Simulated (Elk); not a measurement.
# BaFeO3: moments or none, part 3 of 3

Aim: find out whether BaFeO3 carries moments when they start parallel, and what they gain.

Elk 11.2.3 (patched build); PBE with U = 5.40 eV, J = 0.90 eV on Fe d; all-electron APW+lo, Dirac cores, scalar-relativistic bands.

So far. Step 3 (Start 2: no spin polarisation): It lies 2925 meV a seeded atom over the first start. Step 4 (A faulty input): Taking so much of each cycle's output makes the cycles overshoot; a small step or a mixer with history is the cure.

The database entry behind the starting cell differs from later determinations by our own check (an axis about 1.3 % long against later determinations), so it need not match the best structure at ambient conditions.

## 6. Orbital moments

Level of this step: PBE with U = 5.40 eV, J = 0.90 eV on Fe d; all-electron APW+lo, Dirac cores, scalar-relativistic bands with second-variational spin-orbit coupling (Elk).

Orbital moments arise only with spin–orbit coupling, and measured moments hold them.

The run goes on from the saved lowest state, with the moments along the z axis of the cell.

File elk.in:

```
tasks
  1
  15

xctype
  20

reducebf
  0.6

epsengy
  1e-05

maxscl
  100

rgkmax
  7.0

nempty
  12

swidth
  0.003

lmaxi
  3

spinpol
  .true.

spinorb
  .true.

cmagz
  .true.

sppath
  './'

avec
  7.59669902100 0.00000000000 0.00000000000
  0.00000000000 7.59669902100 0.00000000000
  0.00000000000 0.00000000000 7.59669902100

atoms
  3
  'Ba.in'
  1
  0.0000000000 0.0000000000 0.0000000000   0.000000 0.000000 0.000000
  'Fe.in'
  1
  0.5000000000 0.5000000000 0.5000000000   0.000000 0.000000 -0.000300
  'O.in'
  3
  0.5000000000 0.5000000000 0.0000000000   0.000000 0.000000 0.000000
  0.0000000000 0.5000000000 0.5000000000   0.000000 0.000000 0.000000
  0.5000000000 0.0000000000 0.5000000000   0.000000 0.000000 0.000000

ngridk
  6 6 6

dft+u
  1 1
  2 2 0.198446 0.033074
```

Run with:

```sh
OMP_NUM_THREADS=4 elk
```

Numbers of over 12 decimals in the logs are rounded to 6 here.

What it wrote:

```text
Warning(gndstate): forces or DFT+U at lmaxo under 8 : 6
  [figures from our tests cut]: type lmaxo 8 and lmaxapw 10
Warning(chksvso): spin-orbit splittings by the second variation are low [figures from our tests cut]: local-orbitals by j (lorbdm 7 and 8, zora) mend levels alone

--- INFO.OUT ---
┌─────────────────────────┐
│ Elk code version 11.2.3 │
└─────────────────────────┘

All units are atomic (Hartree, Bohr, etc.)

┌──────────────────────────────────────────┐
│ Ground-state run resuming from STATE.OUT │
└──────────────────────────────────────────┘

Lattice vectors :
   7.596699021       0.000000000       0.000000000
   0.000000000       7.596699021       0.000000000
   0.000000000       0.000000000       7.596699021

Species : 1 (Ba)
 parameters loaded from : Ba.in
 name : barium
 nuclear charge    :   -56.00000000
 electronic charge :    56.00000000
 atomic mass :    250331.8071
 muffin-tin radius :    2.800000000
 number of radial points in muffin-tin :   1393
 inner part over the whole radius :   0.9950032293E-02
 number on inner part of muffin-tin    :    996
 approximate nuclear radius :   0.9171481901E-04
 number of mesh points to nuclear radius :    504
 atomic positions (lattice), magnetic fields (Cartesian) :
  1 :   0.00000000  0.00000000  0.00000000    0.00000000  0.00000000  0.00000000

Species : 2 (Fe)
 parameters loaded from : Fe.in
 name : iron
 nuclear charge    :   -26.00000000
 electronic charge :    26.00000000
 atomic mass :    101799.2075
 muffin-tin radius :    2.141914006
 number of radial points in muffin-tin :    993
 inner part over the whole radius :   0.9919286542E-02
 number on inner part of muffin-tin    :    698
 approximate nuclear radius :   0.7160107270E-04
 number of mesh points to nuclear radius :    334
 atomic positions (lattice), magnetic fields (Cartesian) :
  1 :   0.50000000  0.50000000  0.50000000    0.00000000  0.00000000  0.00000000

Species : 3 (O)
 parameters loaded from : O.in
 name : oxygen
 nuclear charge    :   -8.000000000
 electronic charge :    8.000000000
 atomic mass :    29165.12205
 muffin-tin radius :    1.606435505
 number of radial points in muffin-tin :    593
 inner part over the whole radius :   0.9821042156E-02
 number on inner part of muffin-tin    :    406
 approximate nuclear radius :   0.5115538663E-04
 number of mesh points to nuclear radius :    174
 atomic positions (lattice), magnetic fields (Cartesian) :
  1 :   0.50000000  0.50000000  0.00000000    0.00000000  0.00000000  0.00000000
  2 :   0.00000000  0.50000000  0.50000000    0.00000000  0.00000000  0.00000000
  3 :   0.50000000  0.00000000  0.50000000    0.00000000  0.00000000  0.00000000

Total number of atoms per unit cell :    5
Total muffin-tin volume :    185.2095994
 ratio of muffin-tin to unit cell volume :   0.4224630518

Spin treatment :
 spin-polarised
 spin-orbit coupling
 global magnetic field (Cartesian) :    0.000000000       0.000000000       0.000000000
 collinear magnetisation in z-direction

Number of Bravais lattice symmetries :   48
Number of crystal symmetries         :    8
Crystal has inversion symmetry
Real symmetric eigensolver will be used

k-point grid :      6     6     6
k-point offset :    0.000000000       0.000000000       0.000000000
k-point set is reduced with full crystal symmetry group
Total number of k-points :       44

Muffin-tin radius times maximum |G+k| :    7.000000000
 using average radius
Maximum |G+k| for APW functions       :    3.585617181
Maximum (1/2)|G+k|²                   :    6.428325284
Maximum |G| for potential and density :    12.00000000
Constant for pseudocharge density :    8
 order of it for each species :   15  15  15
 order of it for pair densities of each species (exact exchange by exxq0 0: 15) :   15  12   5
Radial integration step length :    1

G-vector grid sizes :     30    30    30
Number of G-vectors :    12893

Maximum angular momentum used for
 APW functions            :    8
 outer part of muffin-tin :    6
 inner part of muffin-tin :    3

Number of empty states         :     60
Total number of valence states :    176
Total number of core states    :     52

Third-order local-orbitals added for an l without core states : T
Total number of local-orbitals :     65

Exchange-correlation functional :     20     0     0
 Perdew-Burke-Ernzerhof, Phys. Rev. Lett. 77, 3865 (1996)
 gradient requirement :    1
 generalised gradient approximation (GGA)

DFT+U calculation
 fully localised limit (FLL)
 see Phys. Rev. B 52, R5467 (1995)
 species : 2 (Fe), l = 2, U =   0.19844600, J =   0.03307400

Smearing type :    3
 Fermi-Dirac
Smearing width :   0.3000000000E-02
Effective electronic temperature (K) :    947.3250744

Mixing type :    3
 Broyden mixing, J. Phys. A: Math. Gen. 17, L317 (1984)

Potential read in from STATE.OUT

┌──────────────────────────────┐
│ Self-consistent loop started │
└──────────────────────────────┘

[... earlier loops left out ...]

┌──────────────────┐
│ Loop number : 17 │
└──────────────────┘

Energies :
 Fermi                       :     0.235934
 sum of occupied eigenvalues :     -5854.0468725592
 electron kinetic            :      10203.350036565
 core electron kinetic       :      9748.0273361611
 Coulomb                     :     -19561.724914947
 Coulomb potential           :     -15692.712434716
 nuclear-nuclear             :     -1027.0915150280
 electron-nuclear            :     -21397.037080512
 Hartree                     :      2862.4036805927
 Madelung                    :     -11715.368697589
 xc potential                :     -364.35763098813
 xc effective B-field        :    -0.326844
 external B-field            :      0.000000
 exchange                    :     -274.88512539553
 correlation                 :     -5.072294
 DFT+U                       :     0.371526
 electron entropic           :    -0.17163031941837E-02
 total energy                :     -9637.9624884219
 (external B-field energy excluded from total)

Density of states at Fermi energy :    57.46215252
 (states/Hartree/unit cell)

Estimated indirect band gap :   0.2310443849E-02
 from k-point 15 to k-point 8
Estimated direct band gap   :   0.8168411926E-02
 at k-point 44

Charges :
 core                        :    52.00000000
 valence                     :    54.00000000
 interstitial                :    6.836416813
 muffin-tins (core leakage)
  species : 1 (Ba)
   atom 1                    :    53.76832377     (  0.5078935935E-05)
  species : 2 (Fe)
   atom 1                    :    24.05480779     ( -0.2192832405E-06)
  species : 3 (O)
   atom 1                    :    7.113437041     ( -0.1693333700E-06)
   atom 2                    :    7.113507294     ( -0.1693351566E-06)
   atom 3                    :    7.113507294     ( -0.1693351566E-06)
 total in muffin-tins        :    99.16358319
 total calculated charge     :    105.9996238
 total charge                :    106.0000000
 error                       :   0.3761610285E-03

Moments :
 interstitial                :   0.1185755973
 muffin-tins
  species : 1 (Ba)
   atom 1                    :   0.6917098727E-02
  species : 2 (Fe)
   atom 1                    :    3.901034965
  species : 3 (O)
   atom 1                    :   0.6417466223E-01
   atom 2                    :   0.6497647333E-01
   atom 3                    :   0.6497647333E-01
 total in muffin-tins        :    4.102079673
 total moment                :    4.220655270

┌──────────────────────────────┐
│ Self-consistent loop stopped │
└──────────────────────────────┘

Warning : forces or DFT+U at lmaxo under 8 : 6

Wrote STATE.OUT
```

Wall time 6.3 min (4 threads of Arm Neoverse V1, shared host); peak memory 0.52 GiB; 24 min of CPU time.

Spin moment in the muffin-tin sphere by atom:

```
atom  spin moment in the muffin-tin sphere (μB)
 Ba1                                       0.01
 Fe2                                       3.90
  O3                                       0.06
  O4                                       0.06
  O5                                       0.06
```

Read from the output:

* density of states at the Fermi level: 2.112 states/eV/cell
* moment between the spheres: 0.1186 μB
* magnetization: 4.221 μB
* final state: ferromagnetic

Orbital moment <L> in the sphere by atom:

```
atom  x (μB)  y (μB)   z (μB)    size
 Ba1  0.0000  0.0000   0.0002  0.0002
 Fe2  0.0000  0.0000   0.0174  0.0174
  O3  0.0000  0.0000  -0.0023  0.0023
  O4  0.0000  0.0000   0.0011  0.0011
  O5  0.0000  0.0000   0.0011  0.0011
```

## 7. What came out

```json
{
  "lower run": "with moments",
  "largest site moment": "3.90 μB",
  "run without spin seeds, over the lowest": "2925 meV a seeded atom",
  "with spin–orbit coupling: largest spin moment and its orbital moment": "3.90 and 0.0174 μB"
}
```

The crystal holds moments, up to 3.90 μB, and gains 2925 meV a seeded atom by them. Under a U a spinless open shell is left with part-filled orbitals, which the U penalises, so its energy is no clean measure of what the moments gain. The orbital moment is almost quenched. No antiferromagnetic order was tried, so the session says nothing on how the moments order. The net moment is no whole number, as in a metal, where a U can create or inflate moments that the crystal lacks. With a GGA and lmaxo under 10 this build's totals carry angular errors that reach some ten meV an atom in oxides, so smaller differences are in doubt.

[Logs and program files are shortened in this print: banners, set-up blocks, solver, clock and traceback lines can be left out without a mark of their own.]

[Logs are printed without paths, hosts, clocks, repeated set-up lines and the standing remarks that a program may print on its own settings, such as how far it seeks lower states.]

[Hosts, paths, dates, database ids (printed as entryN), source tags and the programs' standing remarks are cut or masked in the printed files.]

[Where a cell is said to come from a database of computed structures, the database is the Materials Project.]
